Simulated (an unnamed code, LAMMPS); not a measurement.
# An extra electron or hole in amorphous 59Ga2O3-41P2O5 (mol %) (192 atoms): runs compared

Aim: add and remove one electron in amorphous 59Ga2O3-41P2O5 (mol %) (192 atoms), with atoms held and relaxed, and read trapping energy and localisation.

Computed with the unnamed code: Kohn-Sham DFT, r2SCAN, PAW (set soft_1), plane waves.

## 1. The cell as built

The cell holds 192 atoms: 39 Ga, 27 P and 126 O. Its edges and angles: a = 13.261 Å, b = 13.261 Å, c = 13.261 Å, α = 90.0°, β = 90.0°, γ = 90.0°. 192 atoms (39 Fe, 27 P, 126 O) placed at random at 3.33 g/cm³, melted at 5000 K for 10 ps at fixed volume with the Morse and Coulomb pair potential with partial charges (Pedone, Malavasi, Menziani, Cormack and Segre, J. Phys. Chem. B 110, 11780 (2006)). Quenched from 5000 K to 300 K at 100 K/ps and fixed volume, held 10 ps at zero pressure, then minimised at fixed cell. Then Fe was replaced by Ga and the cell scaled by 1.005 (the potential has no terms for the new elements, so the cell is a start for a DFT relaxation).

Limits known from the start: The quench rate of 100 K/ps is orders of magnitude faster than experiment, which tends to freeze in extra defects. The network of bonds at the start is that of the classical potential that made the cell, and needn't be the one that DFT or experiment would give. Sampling is at Γ alone, for a cell whose shortest periodic width is 13 Å.

## 2. The reference run

The reference is a single point at the end of the relaxation.

The charged cells start from the geometry of this run, on a uniform background, with spin and a narrow Fermi–Dirac smearing.

Its input, with most atom lines left out:

```yaml
crystal:
  lattice:
    - [13.26072, 0.0, 0.0]
    - [0.0, 13.26072, 0.0]
    - [0.0, 0.0, 13.26072]
  atoms:
    - { symbol: Ga, position: [0.78866, 0.19641, 0.42389] }
    - { symbol: Ga, position: [0.14959, 0.04131, 0.07126] }
    - { symbol: Ga, position: [0.85045, 0.81098, 0.91799] }
    - { symbol: Ga, position: [0.68355, 0.80914, 0.72699] }
    - { symbol: Ga, position: [0.23401, 0.81514, 0.61551] }
    - { symbol: Ga, position: [0.15325, 0.73149, 0.39589] }
    - { symbol: Ga, position: [0.97237, 0.72045, 0.7166] }
    [... atom lines 8 to 192 left out ...]
kpoints:
  mp_grid: { grid: [1, 1, 1] }
hamiltonian:
  xc: r2scan
  pseudopotentials: { kind: paw, paw: { folder: soft_1 } }
scf:
  occupations: { method: fixed }
output:
  forces: true
  stress: true
  populations: intrinsic
  dos:
    method: { smearing: { sigma: 0.15 } }
    de: 0.1
    projected: { site_lists: { Ga: [Ga], O: [O], P: [P] } }
  eigenvalues: true
  write_density: true
  write_potential: true
  volumetric_format: npy
```

* free energy per atom: -1250.2152 eV/atom
* r.m.s. force component: 0.01726 eV/Å
* pressure: -0.7467 GPa

Filled and empty levels are parted by 3.10 eV (at Γ alone); a semilocal functional tends to put such gaps too low. In a disordered cell it changes from sample to sample, and tail or defect levels can set it.

## 3. The runs

Each row is one run, on 16 threads of Arm Neoverse V1, shared host. The free energy is the program's total, comparable only between runs with the same functional, potentials and atoms; between charge states it hangs on the program's zero of potential.

```csv
run,atoms,outcome,"ionic steps, all passes",free energy (eV),time,host memory (GiB)
Single point at the start,192,converged,-,-240023.763,68 s,8.4
Relaxation,192,cut at the time limit,37,-240041.310,25 min,8.4
Single point at the relaxed geometry,192,converged,-,-240041.310,1.7 min,8.8
"An extra electron, atoms held",192,converged,-,-240033.346,5.2 min,14
"An extra electron, atoms relaxed",192,converged,10,-240033.430,19 min,14
"An extra electron, levels at the relaxed geometry",192,converged,-,-240033.430,4.1 min,14
Neutral at the geometry of the electron,192,converged,-,-240041.215,96 s,8.9
"An extra hole, atoms held",192,cut at the time limit,-,-,10 min,14
```

In some runs the program notes that the stability of the SCF solution was not settled.

## 4. Energies and spread of the extra charge

Energies are differences within one cell and functional; the shift is the gain plus the neutral cell's energy at the new geometry, that is how much cheaper the vertical process becomes there. The spread is the participation number of the site moments (1/Σw², over the spin inside atomic spheres), with the atom that holds the largest share and the spin that the spheres hold in all.

```csv
carrier,"charged less neutral, atoms held (eV)",gain on relaxing (eV),"neutral cell at that geometry, less the reference (eV)",shift of the vertical energy (eV),"spread, atoms held","spread, relaxed"
electron,7.964,0.084,0.095,0.180,110; Ga36 4 % of 0.28 μB,57; Ga36 9 % of 0.40 μB
```

## 5. Outcome

The extra electron gains 0.084 eV as the atoms relax, and its spin goes from about 110 to 57 atoms: a partial localisation as the atoms move, with the largest share on Ga36. With the atoms held, the spheres hold only 0.28 of the 0.74 μB, so the spread is read from a small part of the spin. The runs for the hole were not obtained.

**Limits.** Single energies of charged cells hang on the program's zero of potential. In the spin-polarised runs the search for a state of lower energy was switched off. No distortion was seeded, so a trapped state behind a barrier can't be found. Local and semilocal functionals favour spread-out charges, so trapping can be missed. Charged cells carry a uniform background, with no correction for images.

The DFT runs together took 68 min of wall time.

[Logs are printed without paths, hosts, clocks, repeated set-up lines and the standing remarks that a program may print on its own settings, such as how far it seeks lower states.]

[Hosts, paths, dates, database ids (printed as entryN), source tags and the programs' standing remarks are cut or masked in the printed files.]
